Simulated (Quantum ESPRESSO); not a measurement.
Entries from a set of simulations; values are calculated unless marked as measured.

```
BaO (P6_3/mmc): cell and dielectric tensors by ph.x
1.0
     3.76590    0.00000    0.00000
    -1.88295    3.26137    0.00000
     0.00000    0.00000    6.56518
Ba O
2 2
Direct
  0.33333 0.66667 0.25000
  0.66667 0.33333 0.75000
  0.00000 0.00000 0.50000
  0.00000 0.00000 0.00000
# method: Quantum ESPRESSO plane-wave DFT, PBEsol, GBRV 1.5 PBEsol potentials; DFPT dielectric tensors, Born charges and zone-centre modes of the host (and 1 further level or step)
# program: Quantum ESPRESSO 7.5
# settings of one run: pp set GBRV 1.5 PBEsol, k points 8x8x4 Gamma-centred, cutoff 544.228 eV, 20 bands, potential files Ba: ba_pbesol_v1.uspp.F.UPF, O: o_pbesol_v1.2.uspp.F.UPF, valence Ba: 10.0, O: 6.0 e, potential kinds Ba: us, O: us, cell from relaxed with Quantum ESPRESSO at this level in an earlier run
# cost: 2 runs, 5.9 min in all on 4 MPI ranks of Arm Neoverse V2, shared host (the runs of this entry)
# electronic dielectric constant, mean: 4.66
# static dielectric constant, mean: 24.04
# lowest optical mode: 82 cm⁻¹
# highest optical mode without the long-range field: 427 cm⁻¹
```

[Logs are printed without paths, hosts, clocks, repeated set-up lines and the standing remarks that a program may print on its own settings, such as how far it seeks lower states.]

[Hosts, paths, dates, database ids (printed as entryN), source tags and the programs' standing remarks are cut or masked in the printed files.]
